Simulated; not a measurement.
# Angle-resolved view of bilayer GaS, part 2 of 2

How far below the vacuum do the levels of bilayer GaS lie, and where along the normal do they sit?

DFT, PBEsol, plane-wave PAW, default files, scalar-relativistic (the session's first sound run).

So far, ionisation potential, upper face (eV): step 3 (relaxation) 5.86.

## 4. Layer-resolved bands, DOS and potential (continued)

From the valence-band maximum. The planar mean, electrostatic potential by z:

z (Å), planar mean, electrostatic potential (eV) and a bar from the least value:
```
        0       5.83 ##############################
        1       5.83 ##############################
        2       5.83 ##############################
        3       5.83 ##############################
        4       5.83 ##############################
        5       5.82 ##############################
        6       5.60 ##############################
        7       0.56 ###################
        8      -8.09 
        9      -4.15 ########
       10       2.42 #######################
       11      -4.55 ########
       12      -7.83 #
       13       1.69 #####################
       14       4.54 ###########################
       15      -5.62 #####
       16      -6.09 ####
       17       0.11 ##################
       18      -1.09 ###############
       19      -6.71 ###
       20      -4.70 #######
       21       5.02 ############################
       22       5.79 ##############################
       23       5.83 ##############################
       24       5.83 ##############################
       25       5.83 ##############################
       26       5.83 ##############################
       27       5.83 ##############################
```

Shapes are the site's partial DOS without matrix elements, which overweights lines from ligand s bands. The intensity by emission energy less the core level's binding energy, zero at the valence-band maximum; read off at these points; 7 of 10 lines; values in % of the unpolarised maximum:

```csv
emission energy less the core level's binding energy (eV),S K-beta,"S K-beta, E along x","S K-beta, E along y","S K-beta, E along z","S L2,3",Ga K-beta valence,"Ga K-beta valence, E along x"
-16.0,0.577,0.554,0.554,0.623,2.96,8.79,9.42
-15.0,1.67,1.54,1.54,1.94,24.6,16.1,17.3
-14.0,1.77,1.87,1.87,1.59,19.5,25.0,26.4
-13.0,1.61,1.75,1.75,1.33,56.7,38.2,42.4
-12.0,1.42,1.54,1.54,1.17,93.1,39.2,46.7
-11.0,1.07,1.17,1.17,0.875,8.85,22.3,25.9
-10.0,1.36,1.53,1.53,1.02,2.43,13.8,14.3
-9.0,2.22,2.61,2.61,1.42,1.28,13.0,11.6
-8.0,5.72,7.34,7.34,2.47,1.11,18.3,14.0
-7.0,20.4,26.8,26.8,7.65,6.59,33.0,21.0
-6.0,25.2,32.0,32.0,11.5,8.64,44.0,28.6
-5.0,22.2,25.8,25.8,15.0,4.03,52.9,46.2
-4.0,54.5,52.5,52.5,58.4,6.90,84.4,81.4
-3.0,83.0,78.3,78.3,92.5,4.40,99.8,99.6
-2.6,96.8,88.3,88.3,114,4.63,99.3,97.7
-2.4,99.7,88.3,88.3,123,4.86,97.9,94.0
-2.3,99.5,87.0,87.0,125,5.00,96.9,91.5
-2.0,90.8,79.6,79.6,113,4.44,92.8,81.4
-1.0,41.7,30.2,30.2,64.8,1.35,67.3,41.6
0.0,16.6,7.34,7.34,35.2,0.422,35.2,19.2
1.0,4.19,2.89,2.89,6.79,0.120,16.6,10.3
```

Table of broadened DOS, unweighted empty DOS by E, zero at the valence-band maximum; read off at these points:

```csv
E (eV),"broadened DOS, unweighted empty DOS (states/eV/cell)"
-0.95,0
-0.65,0
-0.35,0
-0.15,0
0.05,0
0.15,0
0.45,0
0.75,0
0.95,9.6e-5
1.25,0.00769
1.55,0.144
1.85,0.886
2.05,1.92
2.35,3.84
2.65,4.76
2.95,4.86
3.15,5.20
3.25,5.27
3.45,4.65
3.75,2.30
4.05,2.06
4.25,3.71
4.55,6.19
4.85,6.88
```

The spectra weight each projected shell by its atomic cross section (Dirac–Hartree–Slater) and angular factor, for unpolarised light with the analyser at 45° from the beam. Broadening, on top of any smearing of the DOS itself: a Gaussian of 0.3 eV and a Lorentzian of 0.2 eV plus 0.03 times the binding energy (full widths), Fermi edge at 20 K. Each atom is damped by exp[−depth/(λ cos θ)], θ = 30° from the normal, λ from the universal curve. Curves are cut 10 eV under the photon energy, above any shell that the free atom's threshold puts out of reach, or at the lower edge of the window: 11 eV at 21.2 eV, 16.8 eV at 150 eV, 16.8 eV at 1486.7 eV and 16.8 eV at 5414.7 eV. Dipole terms alone, which is rough above 3 keV; no background, satellites or final-state effects.

How the area divides among the shells (%):

```csv
shell,21.2 eV,150 eV,1486.7 eV,5414.7 eV
S 3s,0.0,1.6,7.7,24.6
S 3p,90.8,4.8,6.2,6.7
Ga 4s,0.2,0.3,3.1,15.8
Ga 4p,9.0,0.2,1.9,4.6
Ga 3d,0.0,93.1,81.2,48.2
```

Cross sections used, in Mb an electron:

```
shell  21.2 eV  150 eV  1486.7 eV  5414.7 eV
 S 3s        -   0.067     9.8e-4     4.3e-5
 S 3p      1.1   0.071     2.5e-4     3.5e-6
Ga 4s   0.0091   0.022     5.8e-4     4.1e-5
Ga 4p     0.35  0.0076     2.1e-4     6.6e-6
Ga 3d        -    0.57     0.0015     1.1e-5
```

Regions along c: top from 17.4 to 23.7 Å, middle from 11.4 to 16.0 Å.

States with weight above 0.08 nearest the zero at K of the zone, within the window kept, -7.1 to 5.3 eV (levels that the program groups as degenerate share a row):

```
E (eV)  weight, total  weight, top  weight, middle
 -4.67           1.00         0.30            0.29
 -4.38           1.00         0.37            0.23
 -4.23           1.00         0.20            0.47
 -2.77           2.00         0.37            0.81
 -2.15           2.00         0.68            0.42
 -1.68           2.00         0.45            0.58
  2.03           1.00         0.21            0.23
  2.39           1.00         0.28            0.15
  3.54           2.00         0.49            0.57
  4.60           2.00         0.50            0.38
```

States with weight above 0.08 nearest the zero at Γ of the zone, within the window kept, -7.1 to 5.3 eV (levels that the program groups as degenerate share a row):

```
E (eV)  weight, total  weight, top  weight, middle
 -1.41           2.00         0.10            1.59
 -1.30           2.00         0.60            0.69
 -1.24           2.00         0.90            0.18
 -1.19           2.00         0.40            1.07
 -0.86           1.00         0.25            0.30
 -0.03           1.00         0.27            0.33
  2.02           1.00         0.27            0.34
  2.42           1.00         0.22            0.41
  3.00           1.00         0.23            0.42
  3.18           1.00         0.26            0.38
```

States with weight above 0.08 nearest the zero at M of the zone, within the window kept, -7.1 to 5.3 eV (levels that the program groups as degenerate share a row):

```
E (eV)  weight, total  weight, top  weight, middle
 -2.47           1.00         0.41            0.16
 -2.44           1.00         0.33            0.27
 -2.37           1.00         0.19            0.52
 -2.18           1.00         0.13            0.53
 -1.84           1.00         0.31            0.15
 -1.50           1.00         0.25            0.26
  1.83           1.00         0.23            0.27
  2.03           1.00         0.13            0.52
  2.20           1.00         0.39            0.10
  2.51           1.00         0.26            0.33
```

The largest force component on a free atom is 0.055 eV/Å, a little over the usual target of 0.03 eV/Å.

## 5. With spin–orbit coupling

This step: DFT, PBEsol, plane-wave PAW, default files, with spin-orbit coupling.

Spin–orbit coupling splits and shifts levels of heavy atoms, so the bands are solved again with spinors.

The input, input.yaml:

```yaml
crystal:
  lattice:
    - [3.5850000002, 0.0, 0.0]
    - [-1.7925000001, 3.1047010728, 0.0]
    - [0.0, 0.0, 27.4]
  atoms:
    - { symbol: S, position: [0.3333333333, 0.6666666667, 0.7199169152] }
    - { symbol: Ga, position: [0.6666666667, 0.3333333333, 0.6807583951] }
    - { symbol: Ga, position: [0.6666666667, 0.3333333333, 0.5922614007] }
    - { symbol: S, position: [0.3333333333, 0.6666666667, 0.5532879414] }
    - { symbol: S, position: [0.6666666667, 0.3333333333, 0.4467120586] }
    - { symbol: Ga, position: [0.3333333333, 0.6666666667, 0.4077385993] }
    - { symbol: Ga, position: [0.3333333333, 0.6666666667, 0.3192416049] }
    - { symbol: S, position: [0.6666666667, 0.3333333333, 0.2800830848] }
kpoints:
  mp_grid: { grid: [12, 12, 1] }
  band_path:
    path:
      - [0.3333333333333, 0.3333333333333, 0.0]
      - [0.0, 0.0, 0.0]
      - [0.5, 0.0, 0.0]
      - [0.3333333333333, 0.3333333333333, 0.0]
    npoints: 20
scf:
  occupations: { method: fermi_dirac, width: 0.02 }
  n_extra_bands: 22
hamiltonian:
  xc: pbesol
  pseudopotentials: { kind: paw_fr }
output:
  forces: true
  write_potential: true
  volumetric_format: []
  fatbands: true
magnetization:
  noncollinear: true
  spin_orbit: true
```

Started as:

```sh
> dft run input.yaml --threads 4 --pin off --max-ram 10240MiB --backend cpu --events-out ev --progress --plain --runs-dir out
```

Run time: 4.6 min. Hardware: 4 threads of Arm Neoverse V1, shared host; peak memory 2.7 GiB; 18 min of CPU time.

This step gave:

| Property | Result |
| --- | --- |
| free energy | -18517.9383 eV |
| Fermi energy | 1.773 eV |
| gap on the k-mesh | 1.834 eV |
| gap on the path | 1.834 eV |
| least direct gap on the path | 2.046 eV |
| valence top on path | 4.00e-4 eV |
| ionisation potential, upper face | 5.827 eV |
| ionisation potential, lower face | 5.827 eV |

The electronic bands at the labelled points (eV, zero at the valence-band maximum; v1 is the highest filled band, c1 the lowest empty one):

| point | v4 | v3 | v2 | v1 | c1 | c2 | c3 | c4 |
| --- | --- | --- | --- | --- | --- | --- | --- | --- |
| K | -1.69 | -1.69 | -1.67 | -1.67 | 2.03 | 2.03 | 2.39 | 2.39 |
| halfway | -0.60 | -0.60 | -0.53 | -0.53 | 3.18 | 3.18 | 3.33 | 3.33 |
| Γ | -0.86 | -0.86 | -0.03 | -0.03 | 2.02 | 2.02 | 2.42 | 2.42 |
| halfway | -0.60 | -0.60 | -0.38 | -0.38 | 2.55 | 2.55 | 2.80 | 2.80 |
| M | -1.84 | -1.84 | -1.50 | -1.50 | 1.83 | 1.83 | 2.03 | 2.03 |
| halfway | -1.75 | -1.75 | -1.49 | -1.49 | 2.47 | 2.47 | 2.49 | 2.49 |
| K | -1.69 | -1.69 | -1.67 | -1.67 | 2.03 | 2.03 | 2.39 | 2.39 |

The two runs compared:

```
                                                                quantity  this run  base run  difference
                                   ionisation potential, upper face (eV)    5.8267    5.8282    -0.00150
upper vacuum level less the lowest empty level (Kohn–Sham affinity) (eV)    3.9927    3.9932     -5.0e-4
                                                  gap on the k-mesh (eV)    1.8339    1.8350    -0.00101
```

The path shows an indirect gap of 1.83 eV (valence top between K and Γ, conduction bottom at M). The least direct gap is 2.04 eV.

## 6. Other settings

This step: DFT, PBEsol, plane-wave PAW, default files, scalar-relativistic; changed: scf.lower_state_search = "standard", basis.xc_grid = 1, kpoints.mp_grid.shift = [0.5, 0.5, 0.0].

Some settings are changed to see whether the read-outs move.

input.yaml, as its differences from that of step 5:

```diff
@@ -15,16 +15,10 @@
 kpoints:
-  mp_grid: { grid: [12, 12, 1] }
-  band_path:
-    path:
-      - [0.3333333333333, 0.3333333333333, 0.0]
-      - [0.0, 0.0, 0.0]
-      - [0.5, 0.0, 0.0]
-      - [0.3333333333333, 0.3333333333333, 0.0]
-    npoints: 20
+  mp_grid: { grid: [12, 12, 1], shift: [0.5, 0.5, 0.0] }
 scf:
   occupations: { method: fermi_dirac, width: 0.02 }
-  n_extra_bands: 22
+  n_extra_bands: 11
+  lower_state_search: standard
 hamiltonian:
   xc: pbesol
-  pseudopotentials: { kind: paw_fr }
+  pseudopotentials: { kind: paw }
 output:
@@ -33,5 +27,8 @@
   volumetric_format: []
-  fatbands: true
-magnetization:
-  noncollinear: true
-  spin_orbit: true
+  dos:
+    projected: true
+    de: 0.05
+    e_range: [-30, 12]
+    method: { smearing: { sigma: 0.12, scheme: gaussian } }
+basis:
+  xc_grid: 1
```

It took 11 s on 4 threads; peak memory 0.91 GiB.

This step gave:

- free energy: -18517.6127 eV
- Fermi energy: 1.782 eV
- symmetry operations: 4
- gap on the k-mesh: 1.844 eV
- ionisation potential, upper face: 5.830 eV
- upper vacuum level less the lowest empty level (Kohn–Sham affinity): 3.986 eV
- ionisation potential, lower face: 5.830 eV

The two runs compared:

```csv
quantity,this run,base run,difference
"ionisation potential, upper face (eV)",5.8299,5.8282,0.00170
upper vacuum level less the lowest empty level (Kohn–Sham affinity) (eV),3.9861,3.9932,-0.00710
gap on the k-mesh (eV),1.8438,1.8350,0.00885
```

The ionisation potential, upper vacuum level less the lowest empty level (Kohn–Sham affinity) and gap on the k-mesh move by 0.01 eV at most against the base run, so this change doesn't matter for them.

## 7. What came out

| Property | Result |
| --- | --- |
| ionisation potential | 5.83 eV |
| electron affinity (Kohn–Sham) | 3.99 eV |

**Reading.** The valence top of bilayer GaS lies 5.83 eV below the vacuum and the lowest empty level 3.99 eV without spin–orbit coupling (5.83 and 3.99 eV with it). The gap on the path is indirect, from a point between K and Γ to M; with spin–orbit coupling it is indirect, from a point between K and Γ to M, 1.83 eV. The scalar-relativistic gap is 0.37 eV wider than in the crystal as given, the usual direction, since the bands that disperse along the stacking narrow in few sheets; relaxation of the sheet may add to it. At 21.2 eV the valence spectrum has its highest listed peaks within 10.6 eV at 0.7 eV (S 3p), 2.3 eV (S 3p) and 6.3 eV (S 3p). At 1486.7 eV the valence spectrum has its highest listed peaks within 13 eV at 2.3 eV (S 3p), 3.9 eV (S 3p), 6.4 eV (mixed, Ga 4s leading) and 12.3 eV (mixed, S 3s leading), and the deeper Ga 3d line at 14.5 eV is higher still (without the spin–orbit splitting that a measurement shows). The shell named is the one with most of the intensity, cross sections included, not always the one with most states there. In the main run, from 1486.7 eV towards hard X-rays the S 3s share grows by 17 points, as its cross section falls more slowly with photon energy than those of the shells it gains on. With spin-orbit coupling on, the ionisation potential stays within 0.02 eV. The in-plane lattice is the parent's, not this functional's own, and band edges are sensitive to such strain. Semilocal functionals put filled localised shells such as Ga 3d too near the top of the filled states. In the run with a shifted k-mesh the zero is that mesh's highest filled level, which can lie under the true valence top, so its peaks and gap are displaced by that amount. The affinity uses the Kohn–Sham gap, which is too small, so the true affinity is lower and the true ionisation potential usually higher.

[Logs are printed without paths, hosts, clocks, repeated set-up lines and the standing remarks that a program may print on its own settings, such as how far it seeks lower states.]

[Hosts, paths, dates, database ids (printed as entryN), source tags and the programs' standing remarks are cut or masked in the printed files.]

[Maps of the electrostatic potential energy from the program leave out the sawtooth potential of an applied field or a dipole correction, so their vacuum need not be flat; work functions include it.]
